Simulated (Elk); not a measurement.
# Which kernel shows the exciton? All-electron spectra of KCl (Pm-3m)

Aim: the absorption spectrum of KCl (Pm-3m) from independent particles, RPA, two TDDFT kernels and the Bethe-Salpeter equation.

Main program and level: Elk 11.2.3 (patched build); LDA with a scissors shift, linear response and BSE, all-electron APW+lo.

**1. Starting point**

It takes space group Pm-3m (No. 221, cubic). The conventional cell has a = 3.839 Å, b = 3.839 Å, c = 3.839 Å, α = 90.00°, β = 90.00°, γ = 90.00°. Nearest to K lie 8 Cl at 3.32 Å. Nearest to Cl lie 8 K at 3.32 Å. Farther neighbours and most contacts between anions are not listed.

The cell and positions are those that the Materials Project relaxed with its own functionals (PBE, PBE+U or r2SCAN), kept fixed. This is not the form that KCl usually takes at ambient conditions.

**2. Ground state**

Input file elk.in:

```
tasks
  0

xctype
  3

rgkmax
  8.5

gmaxvr
  18.0

lmaxapw
  10

lmaxo
  8

nxlo
  2

lorbcnd
  .true.

autolinengy
  .true.

tshift
  .false.

ngridk
  6 6 6

swidth
  0.0005

maxscl
  80

sppath
  './'

avec
  7.2550289788 0.0000000000 0.0000000000
  0.0000000000 7.2550289788 0.0000000000
  0.0000000000 0.0000000000 7.2550289788

atoms
  2
  'K.in'
  1
  0.0000000000 0.0000000000 0.0000000000
  'Cl.in'
  1
  0.5000000000 0.5000000000 0.5000000000
```

Command:

```bash
OMP_NUM_THREADS=4 elk > log
```

Numbers of over 12 decimals in the logs are rounded to 6 here.

The program printed:

```text
┌─────────────────────────┐
│ Elk code version 11.2.3 │
└─────────────────────────┘

All units are atomic (Hartree, Bohr, etc.)

┌─────────────────────────────────────────────────┐
│ Ground-state run starting from atomic densities │
└─────────────────────────────────────────────────┘

Lattice vectors :
   7.255028979       0.000000000       0.000000000
   0.000000000       7.255028979       0.000000000
   0.000000000       0.000000000       7.255028979

Reciprocal lattice vectors :
  0.8660455148       0.000000000       0.000000000
   0.000000000      0.8660455148       0.000000000
   0.000000000       0.000000000      0.8660455148

Unit cell volume      :    381.8716823
Brillouin zone volume :   0.6495643038

Muffin-tin inner radius fraction :   0.1000000000E-01

Nuclei treated as point charges

Species : 1 (K)
 parameters loaded from : K.in
 name : potassium
 nuclear charge    :   -19.00000000
 electronic charge :    19.00000000
 atomic mass :    71271.84090
 muffin-tin radius :    2.400000000
 number of radial points in muffin-tin :    497
 inner part over the whole radius :   0.9891652203E-02
 number on inner part of muffin-tin    :    349
 approximate nuclear radius :   0.6514746337E-04
 number of mesh points to nuclear radius :    160
 atomic positions (lattice), magnetic fields (Cartesian) :
  1 :   0.00000000  0.00000000  0.00000000    0.00000000  0.00000000  0.00000000

Species : 2 (Cl)
 parameters loaded from : Cl.in
 name : chlorine
 nuclear charge    :   -17.00000000
 electronic charge :    17.00000000
 atomic mass :    64626.86550
 muffin-tin radius :    2.200000000
 number of radial points in muffin-tin :    397
 inner part over the whole radius :   0.9992010025E-02
 number on inner part of muffin-tin    :    278
 approximate nuclear radius :   0.6305718926E-04
 number of mesh points to nuclear radius :    127
 atomic positions (lattice), magnetic fields (Cartesian) :
  1 :   0.50000000  0.50000000  0.50000000    0.00000000  0.00000000  0.00000000

Total number of atoms per unit cell :    2
Total muffin-tin volume :    102.5080739
 ratio of muffin-tin to unit cell volume :   0.2684359135

Spin treatment :
 spin-unpolarised

Number of Bravais lattice symmetries :   48
Number of crystal symmetries         :   48
Crystal has inversion symmetry
Real symmetric eigensolver will be used

k-point grid :      6     6     6
k-point offset :    0.000000000       0.000000000       0.000000000
k-point set is reduced with full crystal symmetry group
Total number of k-points :       20

Muffin-tin radius times maximum |G+k| :    8.500000000
 using average radius
Maximum |G+k| for APW functions       :    3.695652174
Maximum (1/2)|G+k|²                   :    6.828922495
Maximum |G| for potential and density :    18.00000000
Constant for pseudocharge density :   11
 order of it for each species :   18  18
[...]
│ Loop number : 1 │
└─────────────────┘

Energies :
 Fermi                       :    -0.113569
 sum of occupied eigenvalues :     -610.67254247887
 electron kinetic            :      1066.8022924361
 core electron kinetic       :      1011.6998943505
 Coulomb                     :     -2069.1898145973
 Coulomb potential           :     -1595.6496214722
 nuclear-nuclear             :     -162.80389817901
 electron-nuclear            :     -2219.9979252378
 Hartree                     :      313.61200881954
 Madelung                    :     -1271.3650038612
 xc potential                :     -81.825213442837
 exchange                    :     -55.985373503820
 correlation                 :     -2.853791
 electron entropic           :    -0.10513023564676E-11
 total energy                :     -1061.2266865204

Difference between fixed linearisation and Fermi energies (dlefe) :  -0.1969914723

Density of states at Fermi energy :   0.1999508315E-06
 (states/Hartree/unit cell)

Estimated indirect band gap :   0.1950898056
 from k-point 10 to k-point 1
Estimated direct band gap   :   0.2011917187
 at k-point 1

Charges :
 core                        :    20.00000000
 valence                     :    16.00000000
 interstitial                :    2.654030717
 muffin-tins (core leakage)
  species : 1 (K)
   atom 1                    :    17.52248623     ( -0.3352481620E-05)
  species : 2 (Cl)
   atom 1                    :    15.82348305     (  0.7587046362E-05)
 total in muffin-tins        :    33.34596928
 total calculated charge     :    36.00000313
 total charge                :    36.00000000
 error                       :   0.3133378158E-05

[... loops left out ...]

┌──────────────────┐
│ Loop number : 15 │
└──────────────────┘

Energies :
 Fermi                       :     0.16220278679999E-01
 sum of occupied eigenvalues :     -607.19354860223
 electron kinetic            :      1066.5123817742
 core electron kinetic       :      1011.7309046186
 Coulomb                     :     -2068.6944130686
 Coulomb potential           :     -1596.0026743401
 nuclear-nuclear             :     -162.80389817901
 electron-nuclear            :     -2218.6630733528
 Hartree                     :      312.77255846316
 Madelung                    :     -1270.6930758986
 xc potential                :     -77.703256036318
 exchange                    :     -55.914213368828
 correlation                 :     -2.850182
 electron entropic           :    -0.10366876284499E-11
 total energy                :     -1060.9464262195

Difference between fixed linearisation and Fermi energies (dlefe) :  -0.1486399589

Density of states at Fermi energy :   0.1999511520E-06
 (states/Hartree/unit cell)

Estimated indirect band gap :   0.1603314701
 from k-point 10 to k-point 1
Estimated direct band gap   :   0.1681112425
 at k-point 1

Charges :
 core                        :    20.00000000
 valence                     :    16.00000000
 interstitial                :    2.803651458
 muffin-tins (core leakage)
  species : 1 (K)
   atom 1                    :    17.56720999     ( -0.3353958176E-05)
  species : 2 (Cl)
   atom 1                    :    15.62913855     (  0.7622316859E-05)
 total in muffin-tins        :    33.19634854
 total calculated charge     :    36.00000332
 total charge                :    36.00000000
 error                       :   0.3323679067E-05

┌──────────────────────────────┐
│ Self-consistent loop stopped │
└──────────────────────────────┘

Wrote STATE.OUT
```

Run time: 9 s. Hardware: 4 threads of Arm Neoverse V1, shared host; peak memory 0.17 GiB; 28 s of CPU time.

Gap 4.36 eV, least direct gap 4.57 eV on this mesh.

**3. TB09 potential**

The TB09 potential is fitted to give wider gaps than a GGA at the cost of a density functional; the difference of the two least direct gaps sets the scissors shift.

Edit elk.in of step 2 so:

```diff
@@ -4,3 +4,3 @@
 xctype
-  3
+  100 208 12
 
@@ -18,9 +18,3 @@
 
-nxlo
-  2
-
 lorbcnd
-  .true.
-
-autolinengy
   .true.
@@ -37,3 +31,12 @@
 maxscl
-  80
+  35
+
+mixtype
+  3
+
+epspot
+  1.e-5
+
+epsengy
+  1.0
```

Command:

```bash
OMP_NUM_THREADS=4 elk > log
```

The program printed:

```text
┌─────────────────────────┐
│ Elk code version 11.2.3 │
└─────────────────────────┘

All units are atomic (Hartree, Bohr, etc.)

┌─────────────────────────────────────────────────┐
│ Ground-state run starting from atomic densities │
└─────────────────────────────────────────────────┘

Lattice vectors :
   7.255028979       0.000000000       0.000000000
   0.000000000       7.255028979       0.000000000
   0.000000000       0.000000000       7.255028979

Reciprocal lattice vectors :
  0.8660455148       0.000000000       0.000000000
[...]
valence                     :    16.00000000
 interstitial                :    2.455510693
 muffin-tins (core leakage)
  species : 1 (K)
   atom 1                    :    17.65929241     ( -0.1111618371E-06)
  species : 2 (Cl)
   atom 1                    :    15.88519689     (  0.1432777071E-04)
 total in muffin-tins        :    33.54448931
 total calculated charge     :    35.99999391
 total charge                :    36.00000000
 error                       :   0.6090545696E-05

Tran-Blaha '09 constant c :    1.391767751

┌──────────────────────────────┐
│ Self-consistent loop stopped │
└──────────────────────────────┘

Wrote STATE.OUT
[key lines of the parts left out:]
total energy                :     -1001.6921791351
```

It took 37 s on 4 threads; peak memory 0.18 GiB.

Gap 7.75 eV, least direct gap 7.90 eV on this mesh. The potential's own target was not met, but the gap had settled. The shift taken is 3.327 eV.

**4. Shifted mesh for spectra**

Spectra converge faster on a mesh shifted off the symmetry points, so the states are solved again there.

Edit elk.in of step 3 so:

```diff
@@ -4,3 +4,3 @@
 xctype
-  100 208 12
+  3
 
@@ -18,3 +18,9 @@
 
+nxlo
+  2
+
 lorbcnd
+  .true.
+
+autolinengy
   .true.
@@ -25,3 +31,3 @@
 ngridk
-  6 6 6
+  4 4 4
 
@@ -31,12 +37,9 @@
 maxscl
-  35
+  80
 
-mixtype
-  3
+vkloff
+  0.05 0.15 0.25
 
-epspot
-  1.e-5
-
-epsengy
-  1.0
+nempty
+  10
```

Command:

```bash
OMP_NUM_THREADS=4 elk > log
```

The program printed:

```text
┌─────────────────────────┐
│ Elk code version 11.2.3 │
└─────────────────────────┘

All units are atomic (Hartree, Bohr, etc.)

┌─────────────────────────────────────────────────┐
│ Ground-state run starting from atomic densities │
└─────────────────────────────────────────────────┘

Lattice vectors :
   7.255028979       0.000000000       0.000000000
   0.000000000       7.255028979       0.000000000
   0.000000000       0.000000000       7.255028979

Reciprocal lattice vectors :
  0.8660455148       0.000000000       0.000000000
[...]
Charges :
 core                        :    20.00000000
 valence                     :    16.00000000
 interstitial                :    2.803365682
 muffin-tins (core leakage)
  species : 1 (K)
   atom 1                    :    17.56718664     ( -0.3353958874E-05)
  species : 2 (Cl)
   atom 1                    :    15.62944768     (  0.7622998940E-05)
 total in muffin-tins        :    33.19663432
 total calculated charge     :    36.00000342
 total charge                :    36.00000000
 error                       :   0.3420949028E-05

┌──────────────────────────────┐
│ Self-consistent loop stopped │
└──────────────────────────────┘

Wrote STATE.OUT
[key lines of the parts left out:]
total energy                :     -1060.9463794048
```

Elapsed: 23 s, on 4 threads; peak memory 0.18 GiB.

Gap 4.52 eV, least direct gap 4.72 eV on this mesh.

**5. Independent particles**

The simplest spectrum: a sum over transitions, no local fields.

Edit elk.in of step 4 so:

```diff
@@ -1,3 +1,4 @@
 tasks
-  0
+  120
+  121
 
@@ -33,8 +34,2 @@
 
-swidth
-  0.0005
-
-maxscl
-  80
-
 vkloff
@@ -44,2 +39,20 @@
   10
+
+swidth
+  0.00551
+
+scissor
+  0.12228
+
+gmaxrf
+  2.5
+
+wplot
+  338 100 0
+  0.0 0.6211
+
+optcomp
+  1 1
+  2 2
+  3 3
```

Command:

```bash
OMP_NUM_THREADS=4 elk > log
```

The program printed:

```text
┌─────────────────────────────────┐
│ Elk code version 11.2.3 started │
└─────────────────────────────────┘

┌────────────────────┐
│ Current task : 120 │
└────────────────────┘

Info(genpmat): 1 of 64 k-points
Info(genpmat): 2 of 64 k-points
[... further progress lines ...]

Info(writepmat):
 momentum matrix elements written to file PMAT.OUT

┌────────────────────┐
│ Current task : 121 │
└────────────────────┘
Info(dielectric): 2 of 64 k-points
Info(dielectric): 1 of 64 k-points
[... further progress lines ...]

Info(dielectric):
 dielectric tensor written to EPSILON_ij.OUT
 optical conductivity written to SIGMA_ij.OUT
 for components
  i = 1, j = 1
  i = 2, j = 2
  i = 3, j = 3

┌──────────────────┐
│ Elk code stopped │
└──────────────────┘
```

The job ended after 1.4 s (4 threads; peak memory 0.13 GiB; 4.4 s of CPU time).

ε(0) = 2.44, tallest peak 5.58 at 10.70 eV.

**6. RPA with local fields**

Local fields come in through the Hartree kernel.

Edit elk.in of step 5 so:

```diff
@@ -1,4 +1,3 @@
 tasks
-  120
-  121
+  320
 
@@ -47,3 +46,3 @@
 gmaxrf
-  2.5
+  1.5
 
@@ -57,2 +56,5 @@
   3 3
+
+fxctype
+  1
```

Command:

```bash
OMP_NUM_THREADS=4 elk > log
```

The program printed:

```text
┌─────────────────────────────────┐
│ Elk code version 11.2.3 started │
└─────────────────────────────────┘

┌────────────────────┐
│ Current task : 320 │
└────────────────────┘
Info(tddftlr): 1 of 64 k-points
Info(tddftlr): 3 of 64 k-points
[... further progress lines ...]

Info(tddftlr):
 Dielectric tensor written to EPSILON_TDDFT_ij.OUT
 Inverse written to EPSINV_TDDFT_ij.OUT
 Macroscopic part written to EPSM_TDDFT_ij.OUT
 for components
  i = 1, j = 1
  i = 2, j = 2
  i = 3, j = 3

 Faraday angle parameters Δδ and Δβ written to FARADAY.OUT
 MOKE Kerr angle written to KERR_TDDFT.OUT
 Magnetic linear dichroism (MLD) spectrum written to MLD.OUT

 Note that the q-vector is zero and therefore the head of the
 tensor is a 3 × 3 matrix and the wings are 3 × ngrf matrices

┌──────────────────┐
│ Elk code stopped │
└──────────────────┘
```

Elapsed: 4 s, on 4 threads; peak memory 0.14 GiB; 14 s of CPU time.

ε(0) = 2.16, tallest peak 4.00 at 10.75 eV.

**7. Bootstrap kernel**

The bootstrap kernel is long-ranged and tied to the screening, and can bind an exciton.

Edit elk.in of step 6 so:

```diff
@@ -58,3 +58,3 @@
 fxctype
-  1
+  210
```

Command:

```bash
OMP_NUM_THREADS=4 elk > log
```

The program printed:

```text
┌─────────────────────────────────┐
│ Elk code version 11.2.3 started │
└─────────────────────────────────┘

┌────────────────────┐
│ Current task : 320 │
└────────────────────┘
Info(tddftlr): 1 of 64 k-points
Info(tddftlr): 2 of 64 k-points
[... further progress lines ...]
Info(tddftlr): done 10 bootstrap iterations
 head of matrix v⁻¹⸍² f_xc v⁻¹⸍² :   0.2900754133
  multiplied by -4π gives α :   -3.645195150
Info(tddftlr): done 20 bootstrap iterations
 head of matrix v⁻¹⸍² f_xc v⁻¹⸍² :   0.2899632279
  multiplied by -4π gives α :   -3.643785387

Info(tddftlr):
 Dielectric tensor written to EPSILON_TDDFT_ij.OUT
 Inverse written to EPSINV_TDDFT_ij.OUT
 Macroscopic part written to EPSM_TDDFT_ij.OUT
 for components
  i = 1, j = 1
  i = 2, j = 2
  i = 3, j = 3

 Faraday angle parameters Δδ and Δβ written to FARADAY.OUT
 MOKE Kerr angle written to KERR_TDDFT.OUT
 Magnetic linear dichroism (MLD) spectrum written to MLD.OUT

 Note that the q-vector is zero and therefore the head of the
 tensor is a 3 × 3 matrix and the wings are 3 × ngrf matrices

┌──────────────────┐
│ Elk code stopped │
└──────────────────┘
```

Elapsed: 4.2 s, on 4 threads; peak memory 0.14 GiB; 15 s of CPU time.

ε(0) = 2.57, tallest peak 5.60 at 10.35 eV.

**8. Adiabatic LDA kernel**

A local kernel lacks the 1/q² term that binds excitons in a solid.

Edit elk.in of step 7 so:

```diff
@@ -58,3 +58,3 @@
 fxctype
-  210
+  3
```

Command:

```bash
OMP_NUM_THREADS=4 elk > log
```

The program printed:

```text
┌─────────────────────────────────┐
│ Elk code version 11.2.3 started │
└─────────────────────────────────┘

┌────────────────────┐
│ Current task : 320 │
└────────────────────┘
Info(tddftlr): 1 of 64 k-points
Info(tddftlr): 2 of 64 k-points
[... further progress lines ...]

Info(tddftlr):
 Dielectric tensor written to EPSILON_TDDFT_ij.OUT
 Inverse written to EPSINV_TDDFT_ij.OUT
 Macroscopic part written to EPSM_TDDFT_ij.OUT
 for components
  i = 1, j = 1
  i = 2, j = 2
  i = 3, j = 3

 Faraday angle parameters Δδ and Δβ written to FARADAY.OUT
 MOKE Kerr angle written to KERR_TDDFT.OUT
 Magnetic linear dichroism (MLD) spectrum written to MLD.OUT

 Note that the q-vector is zero and therefore the head of the
 tensor is a 3 × 3 matrix and the wings are 3 × ngrf matrices

┌──────────────────┐
│ Elk code stopped │
└──────────────────┘
```

Wall time 6 s (4 threads); peak memory 0.14 GiB.

ε(0) = 2.27, tallest peak 4.33 at 10.75 eV.

**9. Inverse dielectric matrix**

The static inverse dielectric matrix screens the electron-hole attraction in the next steps.

Edit elk.in of step 8 so:

```diff
@@ -1,3 +1,3 @@
 tasks
-  320
+  180
 
@@ -46,3 +46,3 @@
 gmaxrf
-  1.5
+  2.5
 
@@ -56,5 +56,2 @@
   3 3
-
-fxctype
-  3
```

Command:

```bash
OMP_NUM_THREADS=4 elk > log
```

The program printed:

```text
┌─────────────────────────────────┐
│ Elk code version 11.2.3 started │
└─────────────────────────────────┘

┌────────────────────┐
│ Current task : 180 │
└────────────────────┘

Info(epsinv): 1 of 10 q-points
Info(epsinv): 2 of 10 q-points
[... further progress lines ...]

Info(writeepsinv):
 inverse RPA dielectric function, ϵ⁻¹(G,G',q,w), written to EPSINV.OUT

┌──────────────────┐
│ Elk code stopped │
└──────────────────┘
```

Wall time 64 s (4 threads); peak memory 0.14 GiB.

**10. BSE**

Light makes an electron and a hole together. The Bethe-Salpeter equation adds their screened attraction and their exchange, in a window of bands around the gap.

Edit elk.in of step 9 so:

```diff
@@ -1,3 +1,5 @@
 tasks
-  180
+  185
+  186
+  187
 
@@ -57,2 +59,8 @@
 
+nvbse
+  3
+
+ncbse
+  3
+
 sppath
```

Command:

```bash
OMP_NUM_THREADS=4 elk > log
```

The program printed:

```text
┌─────────────────────────────────┐
│ Elk code version 11.2.3 started │
└─────────────────────────────────┘

┌────────────────────┐
│ Current task : 185 │
└────────────────────┘

Info(writehmlbse): setting up BSE Hamiltonian matrix
Info(hmlxbse): 1 of 64 k-points
Info(hmlxbse): 2 of 64 k-points
[... further progress lines ...]

Info(writehmlbse): BSE Hamiltonian matrix written to HMLBSE.OUT

┌────────────────────┐
│ Current task : 186 │
└────────────────────┘
Info(writeevbse): diagonalising the BSE Hamiltonian matrix

Info(writeevbse):
 BSE eigenvectors and eigenvalues written to EVBSE.OUT
 BSE eigenvalues written to EIGVAL_BSE.OUT

┌────────────────────┐
│ Current task : 187 │
└────────────────────┘

Info(dielectric_bse):
 dielectric tensor written to EPSILON_BSE_ij.OUT
 for components
  i = 1, j = 1
  i = 2, j = 2
  i = 3, j = 3

┌──────────────────┐
│ Elk code stopped │
└──────────────────┘
```

Wall time 44 s (4 threads); peak memory 0.15 GiB; 3.1 min of CPU time.

ε(0) = 1.93, tallest peak 5.62 at 9.10 eV; lowest state 6.756 eV.

The ε₂, BSE has structure finer than the step of the table below, so its rows give means over 0.5 eV, whole bins alone (the curve runs from 0 to 16.9 eV). Peaks (eV: height): 6.80: 5.10, 7.60: 3.21, 9.10: 5.62.

Broadening 0.15 eV; scissors 3.33 eV from TB09; shifted mesh; transition window only; mean of xx, yy and zz. Limits: finite bands, cutoff and mesh; coarse k mesh; exciton not shown settled in the k mesh. Table of ε₂, BSE by photon energy; means over each step:

| photon energy (eV) | ε₂, BSE |
| --- | --- |
| 0.5 | 0.00212 |
| 1.0 | 0.00435 |
| 1.5 | 0.00680 |
| 2.0 | 0.00965 |
| 2.5 | 0.0131 |
| 3.0 | 0.0175 |
| 3.5 | 0.0235 |
| 4.0 | 0.0320 |
| 4.5 | 0.0453 |
| 5.0 | 0.0685 |
| 5.5 | 0.117 |
| 6.0 | 0.271 |
| 6.5 | 1.75 |
| 7.0 | 2.73 |
| 7.5 | 2.51 |
| 8.0 | 2.47 |
| 8.5 | 2.44 |
| 9.0 | 4.10 |
| 9.5 | 2.01 |
| 10.0 | 1.41 |
| 10.5 | 1.44 |
| 11.0 | 1.22 |
| 11.5 | 0.664 |
| 12.0 | 0.457 |
| 12.5 | 0.193 |
| 13.0 | 0.0801 |
| 13.5 | 0.0398 |
| 14.0 | 0.0279 |
| 14.5 | 0.0213 |
| 15.0 | 0.0170 |
| 15.5 | 0.0139 |
| 16.0 | 0.0116 |
| 16.5 | 0.00989 |

**11. BSE, triplet (no exchange term)**

Edit elk.in of step 10 so:

```diff
@@ -65,2 +65,5 @@
 
+hxbse
+  .false.
+
 sppath
```

Command:

```bash
OMP_NUM_THREADS=4 elk > log
```

The program printed:

```text
┌─────────────────────────────────┐
│ Elk code version 11.2.3 started │
└─────────────────────────────────┘

┌────────────────────┐
│ Current task : 185 │
└────────────────────┘

Info(writehmlbse): setting up BSE Hamiltonian matrix
Info(hmldbse): 1 of 64 k-points
Info(hmldbse): 2 of 64 k-points
[... further progress lines ...]

Info(writehmlbse): BSE Hamiltonian matrix written to HMLBSE.OUT

┌────────────────────┐
│ Current task : 186 │
└────────────────────┘
Info(writeevbse): diagonalising the BSE Hamiltonian matrix

Info(writeevbse):
 BSE eigenvectors and eigenvalues written to EVBSE.OUT
 BSE eigenvalues written to EIGVAL_BSE.OUT

┌────────────────────┐
│ Current task : 187 │
└────────────────────┘

Info(dielectric_bse):
 dielectric tensor written to EPSILON_BSE_ij.OUT
 for components
  i = 1, j = 1
  i = 2, j = 2
  i = 3, j = 3

┌──────────────────┐
│ Elk code stopped │
└──────────────────┘
```

The job ended after 34 s (4 threads; peak memory 0.14 GiB).

The lowest triplet lies at 6.658 eV; without spin-orbit coupling triplets are dark, so no spectrum is read.

[end of part 1 of 2]

[Paths, hosts, dates, memory and timing lines, banners, echoed tables and standing remarks are left out of the program output.]

[Logs are printed without paths, hosts, clocks, repeated set-up lines and the standing remarks that a program may print on its own settings, such as how far it seeks lower states.]

[Runs of the session that timed out or met a known fault of the program may be left out.]

[Hosts, paths, dates, database ids (printed as entryN), source tags and the programs' standing remarks are cut or masked in the printed files.]
